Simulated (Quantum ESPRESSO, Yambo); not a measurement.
# Quasiparticle gap of RbCl (Pm-3m) in Yambo, part 2 of 3

Aim: the G0W0 gap of RbCl (Pm-3m) on LDA, step by step.

Quantum ESPRESSO 7.5 and Yambo 5.3.0; LDA and many-body steps on it, plane waves. Known limits of the many-body steps: not at the basis limit; no spin-orbit coupling; coarse k mesh.

So far. Step 2 (Ground state): The gap is indirect, with the least direct gap 0.10 eV higher. Step 3 (Bands along the symmetry lines): The gap is 4.524 eV, as in the run before at this level.

### 4. Empty states on the mesh, 4×4×4 mesh, 146 bands

Level of this step: DFT, LDA, plane waves, norm-conserving pseudopotentials (Quantum ESPRESSO).

The sums over transitions need many empty states on a uniform mesh; this step solves for them.

Input file pw.in:

```
&control
  calculation = 'nscf'
  prefix = 'x'
  outdir = 'o'
  pseudo_dir = 'pseudo'
/
&system
  ibrav = 0
  nat = 2
  ntyp = 2
  ecutwfc = 48.0
  nbnd = 146
  force_symmorphic = .true.
/
&electrons
  conv_thr = 1e-9
  electron_maxstep = 80
  diago_full_acc = .true.
  diago_thr_init = 5e-6
/
ATOMIC_SPECIES
  Rb 85.468 Rb.upf
  Cl 35.45 Cl.upf
CELL_PARAMETERS angstrom
  3.9359705100 0.0000000000 0.0000000000
  0.0000000000 3.9359705100 0.0000000000
  0.0000000000 0.0000000000 3.9359705100
ATOMIC_POSITIONS crystal
  Rb 0.0000000000 0.0000000000 0.0000000000
  Cl 0.5000000000 0.5000000000 0.5000000000
K_POINTS automatic
  4 4 4 0 0 0
```

Run with:

```
> OMP_NUM_THREADS=1 mpirun -n 4 pw.x -nk 4 -in pw.in > pw.out
```

Output:

```text
[banner, memory and clock lines left out]
Program PWSCF v.7.5 starts

     Atomic positions and unit cell read from directory:
     o/x.save/

     Message from routine setup:
     using ibrav=0 with symmetry is DISCOURAGED, use correct ibrav instead

     G-vector sticks info

     bravais-lattice index     =            0
     lattice parameter (alat)  =       7.4379  a.u.
     unit-cell volume          =     411.4832 (a.u.)^3
     number of atoms/cell      =            2
     number of atomic types    =            2
     number of electrons       =        16.00
     number of Kohn-Sham states=          146
     kinetic-energy cutoff     =      48.0000  Ry
     charge density cutoff     =     192.0000  Ry
     Exchange-correlation= SLA  PW   NOGX NOGC
                           (   1   4   0   0   0   0   0)

     celldm(1)=   7.437906  celldm(2)=   0.000000  celldm(3)=   0.000000
     celldm(4)=   0.000000  celldm(5)=   0.000000  celldm(6)=   0.000000

     crystal axes: (cart. coord. in units of alat)
               a(1) = (   1.000000   0.000000   0.000000 )
               a(2) = (   0.000000   1.000000   0.000000 )
               a(3) = (   0.000000   0.000000   1.000000 )

     reciprocal axes: (cart. coord. in units 2 pi/alat)
               b(1) = (  1.000000  0.000000  0.000000 )
               b(2) = (  0.000000  1.000000  0.000000 )
               b(3) = (  0.000000  0.000000  1.000000 )
     Pseudo is Norm-conserving + core correction, Zval =  9.0
     Generated using ONCVPSP code by D. R. Hamann
     Using radial grid of 2226 points,  6 beta functions with:
     Pseudo is Norm-conserving + core correction, Zval =  7.0
     Generated using ONCVPSP code by D. R. Hamann
     Using radial grid of 1016 points,  6 beta functions with:
     Rb                9.00    85.46800     Rb( 1.00)
     Cl                7.00    35.45000     Cl( 1.00)

     48 Sym. Ops., with inversion, found

   Cartesian axes

     site n.     atom                  positions (alat units)
         1        Rb     tau(   1) = (   0.0000000   0.0000000   0.0000000  )
         2        Cl     tau(   2) = (   0.5000000   0.5000000   0.5000000  )

     number of k points=    10
                       cart. coord. in units 2pi/alat
        k(    1) = (   0.0000000   0.0000000   0.0000000), wk =   0.0312500
        k(    2) = (   0.0000000   0.0000000   0.2500000), wk =   0.1875000
        k(    3) = (   0.0000000   0.0000000  -0.5000000), wk =   0.0937500
[...]
k(    9) = (   0.2500000  -0.5000000  -0.5000000), wk =   0.1875000
        k(   10) = (  -0.5000000  -0.5000000  -0.5000000), wk =   0.0312500

     Dense  grid:    18613 G-vectors     FFT dimensions: (  36,  36,  36)

     The potential is recalculated from file :
     o/x.save/charge-density

     Starting wfcs are    9 randomized atomic wfcs +  137 random wfcs

     Band Structure Calculation

     End of band structure calculation

          k = 0.0000 0.0000 0.0000 (  2325 PWs)   bands (ev):

   -22.0811  -9.9243  -5.9892  -5.9892  -5.9892   2.3071   2.3071   2.3071
     6.9272   8.3314   8.3314  13.2330  13.2330  13.2330  16.0796  16.0796
    18.2075  18.2075  18.2075  19.6885  19.6885  19.6885  19.7414  19.7414
[...]
[... 7 further rows ...]
[...]
96.8719  96.8719

          k = 0.0000 0.0000 0.2500 (  2308 PWs)   bands (ev):

[...]
[... 7 further rows ...]
[...]
95.5357  95.5357

          k = 0.0000 0.0000-0.5000 (  2360 PWs)   bands (ev):

[...]
56.6075  57.4622  57.4622  58.2685  58.7561  59.8478  61.4881  63.8519
     [... 7 further rows ...]
    94.3299  94.4947  94.8438  94.8925  94.8925  95.0188  95.2473  95.2473
    95.5352  96.1175

          k = 0.0000 0.2500 0.2500 (  2318 PWs)   bands (ev):

     [... further k-points ...]

     highest occupied, lowest unoccupied level (ev):     2.4037    6.9272

     XML data file, pseudopotentials, collected wavefunctions
```

It took 9.3 s on 4 MPI ranks of Arm Neoverse V1, shared host; peak memory 0.34 GiB; 37 s of CPU time.

This step gave:

- gap: 4.524 eV
- k of the valence top: 0, -0.5, -0.5
- k of the conduction bottom: 0, 0, 0
- least direct gap: 4.620 eV
- k points computed: 10
- lowest point of the top converged band, above the valence top: 93.0188 eV

On this mesh the gap is 4.524 eV.

### 5. Conversion and set-up

This step: Yambo 5.3.0; conversion and set-up on LDA, plane waves, norm-conserving pseudopotentials.

The states are converted to the many-body program's format and the q mesh is built.

Run with:

```
> (cd o/x.save; p2y > p2y.log; mv SAVE ../..); yambo > setup.log
```

Output:

```text
 Yambo, version 5.3.0

 [02] CORE Variables Setup
 =========================

  [02.01] Unit cells
  ==================

  Cell kind             :  CUB
  Atoms in the cell     :  Rb  Cl
  number of Rb atoms    :  1
  number of Cl atoms    :  1

  List of atomic masses
  Mass of Rb    :  85.46800
  Mass of Cl    :  35.45000

  List of atomic coordinates    : [cc]
  Rb1       :  0.000000  0.000000  0.000000  order 1
  Cl1       :  3.718953  3.718953  3.718953  order 2

  Alat factors          :  7.437906  7.437906  7.437906 [a.u.]
  Direct lattice volume :  411.4832 [a.u.]
  Direct lattice vectors:  A[ 1 ]  A[ 2 ]  A[ 3 ]
   A[ 1 ]:  1.000000  0.000000  0.000000  [iru]
   7.437906  0.000000  0.000000  [cc]
   A[ 2 ]:  0.000000  1.000000  0.000000  [iru]
   0.000000  7.437906  0.000000  [cc]
   A[ 3 ]:  0.000000  0.000000  1.000000  [iru]
   0.000000  0.000000  7.437906  [cc]

  Recip. lattice volume :  0.602820 [a.u.]
  Recip. lattice vectors:  B[ 1 ]  B[ 2 ]  B[ 3 ]
   B[ 1 ]:  1.000000  0.000000  0.000000  [iku]
   0.844752  0.000000  0.000000  [cc]
   B[ 2 ]:  0.000000  1.000000  0.000000  [iku]
   0.000000  0.844752  0.000000  [cc]
   B[ 3 ]:  0.000000  0.000000  1.000000  [iku]
   0.000000  0.000000  0.844752  [cc]

  [02.02] Symmetries
  ==================

  Inversion symmetry    : yes
  Spatial inversion     : yes
  Inversion index       :  25
  K-space Time-reversal : no
  Magnetic symmetries   : no
  Group table correct   : yes
  Symmetries units      :  [cc]

   [S  1]:  1.000000  0.000000  0.000000  0.000000  1.000000  0.000000  0.000000  0.000000  1.000000
   [S  2]: -1.000000  0.000000  0.000000  0.000000 -1.000000  0.000000  0.000000  0.000000  1.000000
   [S  3]: -1.000000  0.000000  0.000000  0.000000  1.000000  0.000000  0.000000  0.000000 -1.000000
[...]
[... 36 further rows ...]
   [S 47]:  0.000000  1.000000  0.000000  0.000000  0.000000 -1.000000  1.000000  0.000000  0.000000
   [S 48]:  0.000000 -1.000000  0.000000  0.000000  0.000000  1.000000  1.000000  0.000000  0.000000

  [02.03] Reciprocal space
  ========================

  nG shells         :  227
  nG charge         :  18613
  nG WFs            :  3062
  nC WFs            :  2360
  G-vecs. in first 22 shells:  [ Number ]
     1    7   19   27   33   57   81   93  123
    147   171   179   203   251   257   305   341   365
    389   437   461   485
  ...
  Shell energy in first 22 shells:  [ mHa ]
    0.00000      356.803      713.606      1070.41      1427.21      1784.01      2140.82      2854.42      3211.23
    3568.03      3924.83      4281.63      4638.44      4995.24      5708.85      6065.65      6422.45      6779.25
    7136.06      7492.86      7849.66      8563.27
  ...

  [02.04] K-grid lattice
  ======================

  Compatible Grid is   : 3D
  Base K vectors       :  K_min[ 1 ]  K_min[ 2 ]  K_min[ 3 ]
[...]
IBZ K-points                                      :  10
  BZ  K-points                                      :   64

  K/Q-points units:
  rlu = crystal or reduced units; cc = cartesian coordinates; iku = interal k-units

  K [ 1]         [rlu]:  0.000000  0.000000  0.000000
         WF components:  2325
  K [ 2]         [rlu]:  0.000000  0.000000  0.250000
         WF components:  2308
  K [ 3]         [rlu]:  0.000000  0.000000 -0.500000
         WF components:  2360
[...]
K [ 8]         [rlu]:  0.250000  0.250000 -0.500000
[...]
K [ 9]         [rlu]:  0.250000 -0.500000 -0.500000
         WF components:  2324
  K [10]         [rlu]: -0.500000 -0.500000 -0.500000
         WF components:  2320

  [02.05] Energies & Occupations
  ==============================

  [X] === General ===
  [X] Electronic Temperature                        :  0.000000  0.000000 [eV K]
  [X] Bosonic    Temperature                        :  0.000000  0.000000 [eV K]
  [X] Finite Temperature mode                       : no
  [X] El. density                                   :  0.26240E+24 [cm-3]
  [X] Fermi Level                                   :  2.403664 [eV]

  [X] === Gaps and Widths ===
  [X] Conduction Band Min                           :  4.523523 [eV]
  [X] Valence Band Max                              :  0.000000 [eV]
  [X] Filled Bands                                  :   8
  [X] Empty Bands                                   :    9  146
  [X] Direct Gap                                    :  4.620108 [eV]
  [X] Direct Gap localized at k                     :  1
  [X] Indirect Gap                                  :  4.523523 [eV]
  [X] Indirect Gap between kpts                     :   6   1
  [X] Last valence band width                       :  1.274459 [eV]
  [X] 1st conduction band width                     :  4.785689 [eV]

  E @ K [ 1]:  [eV]
  -24.48479 -12.32794  -8.39288  -8.39288  -8.39288  -0.09658  -0.09658  -0.09658
    4.52352   5.92770   5.92770  10.82938  10.82938  10.82938  13.67589  13.67589
  occ @ K [ 1]
   2.000000  2.000000  2.000000  2.000000  2.000000  2.000000  2.000000  2.000000
[...]
E @ K [ 2]:  [eV]
[...]
occ @ K [ 2]
[...]
E @ K [ 3]:  [eV]
[...]
occ @ K [ 3]
[...]
E @ K [ 8]:  [eV]
[...]
occ @ K [ 8]
[...]
E @ K [ 9]:  [eV]
[...]
occ @ K [ 9]
[...]
E @ K [10]:  [eV]
[...]
occ @ K [10]
   2.000000  2.000000  2.000000  2.000000  2.000000  2.000000  2.000000  2.000000
   0.000000  0.000000  0.000000  0.000000  0.000000  0.000000  0.000000  0.000000

 [03] Transferred momenta grid and indexing
 ==========================================

 IBZ Q-points                                      :  10
 BZ  Q-points                                      :   64

 K/Q-points units:
 rlu = crystal or reduced units; cc = cartesian coordinates; iku = interal k-units

 Q [ 1]         [rlu]:  0.000000  0.000000  0.000000
 Q [ 2]         [rlu]:  0.000000  0.000000  0.250000
 Q [ 3]         [rlu]:  0.000000  0.000000 -0.500000
[...]
Q [ 8]         [rlu]:  0.250000  0.250000 -0.500000
 Q [ 9]         [rlu]:  0.250000 -0.500000 -0.500000
 Q [10]         [rlu]: -0.500000 -0.500000 -0.500000

  [03.01] X indexes
  =================

   [03.01.01] Sigma indexes
   ========================

 [06] Game Over & Game summary
```

(Continued in part 3 of 3.)

[Paths, hosts, dates, memory and timing lines, banners, echoed tables and standing remarks are left out of the program output.]

[Logs are printed without paths, hosts, clocks, repeated set-up lines and the standing remarks that a program may print on its own settings, such as how far it seeks lower states.]

[Runs of the session that timed out or met a known fault of the program may be left out.]

[Hosts, paths, dates, database ids (printed as entryN), source tags and the programs' standing remarks are cut or masked in the printed files.]
